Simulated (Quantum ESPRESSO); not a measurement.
## Magnetic state of CrCl3 from several starts

Does CrCl3 prefer parallel or opposed moments, or none?

Calculated with Quantum ESPRESSO 7.5; PBE with U = 3.5 eV on Cr d (ortho-atomic projectors); plane waves with GBRV 1.5 PBE potentials, no spin-orbit coupling.

## (1) The structure

The structure is trigonal, space group R-3 (No. 148). Conventional cell: a = 5.996 Å, b = 5.996 Å, c = 17.885 Å, α = 90.00°, β = 90.00°, γ = 120.00°. Nearest to Cr lie 6 Cl at 2.35 Å. Nearest to Cl lie 2 Cr at 2.35 Å. Farther neighbours and most contacts between anions are not listed.

The cell comes from Materials Project 2023-11-01, a database of computed structures, and need not be the stable phase.

## (2) Run 1, typed as ferro ++

The signs are those of the starting moments on the seeded atoms, the atoms that are given a moment.

Input file pw.in:

```
&CONTROL
  calculation = 'scf'
  prefix = 'pwscf'
  outdir = './tmp'
  pseudo_dir = './pseudo'
  disk_io = 'nowf'
/
&SYSTEM
  ibrav = 0
  celldm(1) = 8
  nat = 8
  ntyp = 2
  ecutwfc = 40
  ecutrho = 280
  nbnd = 50
  occupations = 'smearing'
  smearing = 'fd'
  degauss = 0.00367493
  nspin = 2
  starting_magnetization(1) = 0.2143
  starting_magnetization(2) = 0
/
&ELECTRONS
  conv_thr = 1.6d-08
  electron_maxstep = 150
  mixing_beta = 0.3
/
ATOMIC_SPECIES
Cr     51.9961 cr_pbe_v1.5.uspp.F.UPF
Cl     35.4500 cl_pbe_v1.4.uspp.F.UPF
CELL_PARAMETERS alat
   0.7081878643461    0.4088724541223    1.4082561263661
  -0.7081878643461    0.4088724541223    1.4082561263661
   0.0000000000000   -0.8177449082446    1.4082561263661
ATOMIC_POSITIONS crystal
Cr      0.3334694100    0.3334694100    0.3334694100
Cr      0.6665305900    0.6665305900    0.6665305900
Cl      0.7189922000    0.0743753200    0.4306540800
Cl      0.9256246800    0.5693459200    0.2810078000
Cl      0.0743753200    0.4306540800    0.7189922000
Cl      0.5693459200    0.2810078000    0.9256246800
Cl      0.2810078000    0.9256246800    0.5693459200
Cl      0.4306540800    0.7189922000    0.0743753200
K_POINTS automatic
6 6 6 0 0 0
HUBBARD {ortho-atomic}
U Cr-3d 3.5000
```

Launch:

```console
> OMP_NUM_THREADS=1 mpirun -n 4 pw.x -nk 4 -in pw.in > pw.out
```

Log:

```text
Program PWSCF v.7.5 starts

     Message from routine setup:
     using ibrav=0 with symmetry is DISCOURAGED, use correct ibrav instead

     K-points division:     npool     =       4
     Subspace diagonalization in iterative solution of the eigenvalue problem:

     G-vector sticks info
     --------------------
     sticks:   dense  smooth     PW     G-vecs:    dense   smooth      PW
     Sum        2957    1693    505                99037    42879    6913

     Using Slab Decomposition

     bravais-lattice index     =            0
     lattice parameter (alat)  =       8.0000  a.u.
     unit-cell volume          =    1252.6773 (a.u.)^3
     number of atoms/cell      =            8
     number of atomic types    =            2
     number of electrons       =        70.00
     number of Kohn-Sham states=           50
     kinetic-energy cutoff     =      40.0000  Ry
     charge density cutoff     =     280.0000  Ry
     scf convergence threshold =      1.6E-08
     mixing beta               =       0.3000
     number of iterations used =            8  plain     mixing
     Exchange-correlation=  SLA  PW   PBX  PBC
                           (   1   4   3   4   0   0   0)
     Hubbard projectors: ortho-atomic
     Hubbard parameters of DFT+U (Dudarev formulation) in eV:
     U(Cr-3d) =  3.5000

     Internal variables: lda_plus_u =T, lda_plus_u_kind = 0

     Internal variables: orbital_resolved =F, hub_pot_fix =F, apply_U = F

     celldm(1)=   8.000000  celldm(2)=   0.000000  celldm(3)=   0.000000
     celldm(4)=   0.000000  celldm(5)=   0.000000  celldm(6)=   0.000000

     crystal axes: (cart. coord. in units of alat)
               a(1) = (   0.708188   0.408872   1.408256 )
               a(2) = (  -0.708188   0.408872   1.408256 )
               a(3) = (   0.000000  -0.817745   1.408256 )

     reciprocal axes: (cart. coord. in units 2 pi/alat)
               b(1) = (  0.706027  0.407625  0.236699 )
               b(2) = ( -0.706027  0.407625  0.236699 )
               b(3) = ( -0.000000 -0.815250  0.236699 )

     PseudoPot. # 1 for Cr read from file:
     cr_pbe_v1.5.uspp.F.UPF
     Pseudo is Ultrasoft + core correction, Zval = 14.0
     Generated by new atomic code, or converted to UPF format
     Using radial grid of  857 points,  6 beta functions with:
                l(1) =   0
                l(2) =   0
                l(3) =   1
                l(4) =   1
                l(5) =   2
                l(6) =   2
     Q(r) pseudized with  8 coefficients,  rinner =    0.950   0.950   0.950
                                                       0.950   0.950

     PseudoPot. # 2 for Cl read from file:
     cl_pbe_v1.4.uspp.F.UPF
     Pseudo is Ultrasoft + core correction, Zval =  7.0
     Generated by new atomic code, or converted to UPF format
     Using radial grid of  909 points,  6 beta functions with:
                l(1) =   0
                l(2) =   0
                l(3) =   1
                l(4) =   1
                l(5) =   2
                l(6) =   2
     Q(r) pseudized with  8 coefficients,  rinner =    1.300   1.300   1.300
                                                       1.300   1.300

     atomic species   valence    mass     pseudopotential
     Cr               14.00    51.99610     Cr( 1.00)
     Cl                7.00    35.45000     Cl( 1.00)

     Starting magnetic structure
     atomic species   magnetization
     Cr              0.214
     Cl              0.000

      6 Sym. Ops., with inversion, found

   Cartesian axes

     site n.     atom                  positions (alat units)
         1        Cr     tau(   1) = (  -0.0000000   0.0000000   1.4088310  )
         2        Cr     tau(   2) = (  -0.0000000   0.0000000   2.8159374  )
         3        Cl     tau(   3) = (   0.4565099  -0.0277791   1.7237359  )
         4        Cl     tau(   4) = (   0.2523123   0.3814596   2.5010325  )
         5        Cl     tau(   5) = (  -0.2523123  -0.3814596   1.7237359  )
         6        Cl     tau(   6) = (   0.2041976  -0.4092387   2.5010325  )
         7        Cl     tau(   7) = (  -0.4565099   0.0277791   2.5010325  )
         8        Cl     tau(   8) = (  -0.2041976   0.4092387   1.7237359  )

     number of k points=    40  Fermi-Dirac smearing, width (Ry)=  0.0037
                       cart. coord. in units 2pi/alat
        k(    1) = (   0.0000000   0.0000000   0.0000000), wk =   0.0046296
        k(    2) = (  -0.0000000  -0.1358750   0.0394499), wk =   0.0277778
        k(    3) = (  -0.0000000  -0.2717501   0.0788998), wk =   0.0277778
        k(    4) = (   0.0000000   0.4076251  -0.1183497), wk =   0.0138889
        k(    5) = (  -0.1176712  -0.0679375   0.0788998), wk =   0.0277778
        [... 35 further k-points ...]

     Dense  grid:    99037 G-vectors     FFT dimensions: (  72,  72,  72)

     Smooth grid:    42879 G-vectors     FFT dimensions: (  54,  54,  54)

     Check: negative core charge=   -0.000003
     Generating pointlists ...
     new r_m :   0.2291 (alat units)  1.8324 (a.u.) for type    1
     new r_m :   0.2291 (alat units)  1.8324 (a.u.) for type    2

     Initial potential from superposition of free atoms

     starting charge      67.9999, renormalised to      70.0000

     negative rho (up, down):  4.766E-02 4.758E-02

     STARTING HUBBARD OCCUPATIONS:

     =================== HUBBARD OCCUPATIONS ===================
     ------------------------ ATOM    1 ------------------------
     Tr[ns(  1)] (up, down, total) =   3.40000  0.00000  3.40000
     Atomic magnetic moment for atom   1 =   3.40000
     [... lines left out ...]
     ------------------------ ATOM    2 ------------------------
     Tr[ns(  2)] (up, down, total) =   3.40000  0.00000  3.40000
     Atomic magnetic moment for atom   2 =   3.40000
     [... lines left out ...]
     Number of occupied Hubbard levels =    6.8000

     Atomic wfc used for Hubbard projectors are orthogonalized

     Starting wfcs are   44 randomized atomic wfcs +    6 random wfcs

     Self-consistent Calculation

     iteration #  1     ecut=    40.00 Ry     beta= 0.30
     Davidson diagonalization with overlap
     ethr =  1.00E-02,  avg # of iterations =  5.9

     =================== HUBBARD OCCUPATIONS ===================
     ------------------------ ATOM    1 ------------------------
     Tr[ns(  1)] (up, down, total) =   3.69214  0.41303  4.10516
     Atomic magnetic moment for atom   1 =   3.27911
     [... lines left out ...]
     ------------------------ ATOM    2 ------------------------
     Tr[ns(  2)] (up, down, total) =   3.69214  0.41303  4.10516
     Atomic magnetic moment for atom   2 =   3.27911
     [... lines left out ...]
     Number of occupied Hubbard levels =    8.2103

     Threshold (ethr) on eigenvalues was too large:
     Diagonalizing with lowered threshold

     Davidson diagonalization with overlap
     ethr =  5.00E-04,  avg # of iterations =  2.4

     negative rho (up, down):  4.626E-02 4.737E-02

     total energy              =    -551.06422614 Ry
     estimated scf accuracy    <       0.40712000 Ry

     total magnetization       =     6.00 Bohr mag/cell
     absolute magnetization    =     7.16 Bohr mag/cell

     iteration #  2     ecut=    40.00 Ry     beta= 0.30
     Davidson diagonalization with overlap
     ethr =  5.82E-04,  avg # of iterations =  2.3

     negative rho (up, down):  4.485E-02 4.832E-02

     total energy              =    -551.11710873 Ry
     estimated scf accuracy    <       0.08678457 Ry

     total magnetization       =     6.00 Bohr mag/cell
     absolute magnetization    =     7.03 Bohr mag/cell

     iteration #  3     ecut=    40.00 Ry     beta= 0.30
     Davidson diagonalization with overlap
     ethr =  1.24E-04,  avg # of iterations =  7.6

     negative rho (up, down):  4.405E-02 4.985E-02

     total energy              =    -551.13860534 Ry
     estimated scf accuracy    <       0.02255176 Ry

     total magnetization       =     6.00 Bohr mag/cell
     absolute magnetization    =     7.04 Bohr mag/cell

     [... further iterations left out ...]

     iteration # 11     ecut=    40.00 Ry     beta= 0.30
     Davidson diagonalization with overlap
     ethr =  2.21E-09,  avg # of iterations =  2.0

     negative rho (up, down):  4.332E-02 5.375E-02

     total energy              =    -551.14857213 Ry
     estimated scf accuracy    <       0.00000011 Ry

     total magnetization       =     6.00 Bohr mag/cell
     absolute magnetization    =     7.04 Bohr mag/cell

     iteration # 12     ecut=    40.00 Ry     beta= 0.30
     Davidson diagonalization with overlap
     ethr =  1.59E-10,  avg # of iterations =  3.1

     negative rho (up, down):  4.332E-02 5.374E-02

     total energy              =    -551.14857259 Ry
     estimated scf accuracy    <       0.00000004 Ry

     total magnetization       =     6.00 Bohr mag/cell
     absolute magnetization    =     7.04 Bohr mag/cell

     iteration # 13     ecut=    40.00 Ry     beta= 0.30
     Davidson diagonalization with overlap
     ethr =  5.58E-11,  avg # of iterations =  2.4

     negative rho (up, down):  4.332E-02 5.374E-02

     total energy              =    -551.14857282 Ry
     estimated scf accuracy    <       0.00000002 Ry

     total magnetization       =     6.00 Bohr mag/cell
     absolute magnetization    =     7.04 Bohr mag/cell

     iteration # 14     ecut=    40.00 Ry     beta= 0.30
     Davidson diagonalization with overlap
     ethr =  2.30E-11,  avg # of iterations =  2.0

     negative rho (up, down):  4.332E-02 5.374E-02

     Magnetic moment per site  (integrated on atomic sphere of radius R)
     atom   1 (R=0.229)  charge= 11.6873  magn=  2.8327
     atom   2 (R=0.229)  charge= 11.6873  magn=  2.8327
     atom   3 (R=0.229)  charge=  5.1232  magn= -0.0567
     atom   4 (R=0.229)  charge=  5.1232  magn= -0.0567
     atom   5 (R=0.229)  charge=  5.1232  magn= -0.0567
     atom   6 (R=0.229)  charge=  5.1232  magn= -0.0567
     atom   7 (R=0.229)  charge=  5.1232  magn= -0.0567
     atom   8 (R=0.229)  charge=  5.1232  magn= -0.0567

     End of self-consistent calculation

     =================== HUBBARD OCCUPATIONS ===================
     ------------------------ ATOM    1 ------------------------
     Tr[ns(  1)] (up, down, total) =   3.71716  0.52863  4.24579
     Atomic magnetic moment for atom   1 =   3.18853
     [... lines left out ...]
     ------------------------ ATOM    2 ------------------------
     Tr[ns(  2)] (up, down, total) =   3.71716  0.52863  4.24579
     Atomic magnetic moment for atom   2 =   3.18853
     [... lines left out ...]
     Number of occupied Hubbard levels =    8.4916

     [... lines left out ...]
     the Fermi energy is     4.1976 ev

!    total energy              =    -551.14857302 Ry
     estimated scf accuracy    <          2.6E-09 Ry
     smearing contrib. (-TS)   =      -0.00000000 Ry
     internal energy E=F+TS    =    -551.14857302 Ry

     The total energy is F=E-TS. E is the sum of the following terms:
     one-electron contribution =    -380.36795542 Ry
     hartree contribution      =     210.25228547 Ry
     xc contribution           =    -101.71814912 Ry
     ewald contribution        =    -279.55707599 Ry
     Hubbard energy            =       0.24232205 Ry

     total magnetization       =     6.00 Bohr mag/cell
     absolute magnetization    =     7.04 Bohr mag/cell

     convergence has been achieved in  14 iterations

=------------------------------------------------------------------------------=
   JOB DONE.
=------------------------------------------------------------------------------=
```

Run time: 2.5 min. Hardware: 4 MPI ranks of Intel Xeon Platinum 8375C at 2.90GHz (Ice Lake), shared host; peak memory 1.3 GiB.

Spin moment in the atom's sphere by atom:

| atom | spin moment in the atom's sphere (μB) |
| --- | --- |
| Cr1 | 2.83 |
| Cr2 | 2.83 |
| Cl3 | -0.06 |
| Cl4 | -0.06 |
| Cl5 | -0.06 |
| Cl6 | -0.06 |
| Cl7 | -0.06 |
| Cl8 | -0.06 |

This step gave:

```yaml
smearing_term_ts: 1.32e-11 eV
magnetization: 6 μB
absolute_magnetization: 7.04 μB
final_state: ferromagnetic
```

Spin density in the ac plane of the conventional cell at fractional y = 0.000, with atoms of Cr and Cl within 0.2 Å of it.

Ten even steps from '0' (0.0 e/Å³) to '9' (2.9 e/Å³), each cell a mean:
```
00000000000000000
00000000000000000
00000000000000000
00000000000000000
00000000000000000
00000000000000000
00000000000000000
95100000000000016
61000000000000026
00000000000000000
00000000000000000
00000000000000000
00000000000000000
00000000000000000
00000000000000000
95100000000000016
61000000000000026
00000000000000000
00000000000000000
00000000000000000
00000000000000000
00000000000000000
00000000000000000
00000000000000000
```
Columns run along a (6.0 Å), rows up along c (17.9 Å), edges of the conventional cell, whose origin can differ from the input's. Atoms in or near the plane, at fractional coordinates: Cr at (0.00, 0.67), Cr at (0.00, 0.33), Cl at (0.31, 0.26), Cl at (0.64, 0.07), Cl at (0.36, 0.93), Cl at (0.67, 0.41), Cl at (0.69, 0.74), Cl at (0.33, 0.59).

Valence density in the ac plane of the conventional cell at fractional y = 0.000, with atoms of Cr and Cl within 0.2 Å of it. It is the smooth field of the valence electrons, not physical close to the nuclei.

Values in units of 1e0 e/Å³, 13 rows by 16 columns, each cell a mean:
```
0.0 0.0 0.1 0.4 1.1 0.8 0.9 1.0 0.4 0.1 0.1 0.0 0.0 0.0 0.0 0.0
0.0 0.0 0.1 0.3 0.8 0.8 0.9 0.7 0.3 0.1 0.0 0.0 0.0 0.0 0.0 0.0
0.0 0.0 0.0 0.0 0.0 0.0 0.0 0.0 0.1 0.4 0.6 0.6 0.4 0.2 0.1 0.0
1.6 0.7 0.2 0.1 0.1 0.0 0.0 0.1 0.5 1.2 1.2 1.1 1.4 0.7 0.4 1.2
7.0 4.3 0.7 0.5 0.7 0.7 0.6 0.3 0.1 0.1 0.1 0.1 0.2 0.3 1.8 7.4
0.1 0.1 0.3 0.9 1.3 0.9 1.3 0.7 0.2 0.1 0.0 0.0 0.1 0.1 0.1 0.1
0.0 0.0 0.0 0.0 0.1 0.1 0.1 0.0 0.0 0.1 0.1 0.1 0.1 0.0 0.0 0.0
0.1 0.1 0.1 0.1 0.0 0.0 0.0 0.1 0.5 1.2 1.2 1.1 1.4 0.6 0.2 0.1
8.0 4.6 0.6 0.2 0.2 0.2 0.2 0.1 0.2 0.3 0.5 0.5 0.4 0.4 1.9 8.0
0.6 0.3 0.4 1.1 1.5 1.0 1.5 0.8 0.2 0.1 0.0 0.0 0.1 0.1 0.2 0.5
0.0 0.0 0.1 0.2 0.3 0.4 0.3 0.1 0.1 0.0 0.0 0.0 0.0 0.0 0.0 0.0
0.0 0.0 0.0 0.0 0.0 0.0 0.1 0.2 0.6 1.0 0.7 1.0 0.6 0.2 0.0 0.0
0.0 0.0 0.0 0.0 0.0 0.1 0.1 0.2 0.6 0.9 0.8 1.0 0.6 0.2 0.0 0.0
```
Columns run along a (6.0 Å), rows up along c (17.9 Å), edges of the conventional cell, whose origin can differ from the input's. Atoms in or near the plane, at fractional coordinates: Cr at (0.00, 0.67), Cr at (0.00, 0.33), Cl at (0.31, 0.26), Cl at (0.64, 0.07), Cl at (0.36, 0.93), Cl at (0.67, 0.41), Cl at (0.69, 0.74), Cl at (0.33, 0.59).

(Part 1 of 2 ends here.)

[Logs and program files are shortened in this print: banners, set-up blocks, solver, clock and traceback lines can be left out without a mark of their own.]

[Logs are printed without paths, hosts, clocks, repeated set-up lines and the standing remarks that a program may print on its own settings, such as how far it seeks lower states.]

[Hosts, paths, dates, database ids (printed as entryN), source tags and the programs' standing remarks are cut or masked in the printed files.]

[Where a cell is said to come from a database of computed structures, the database is the Materials Project.]
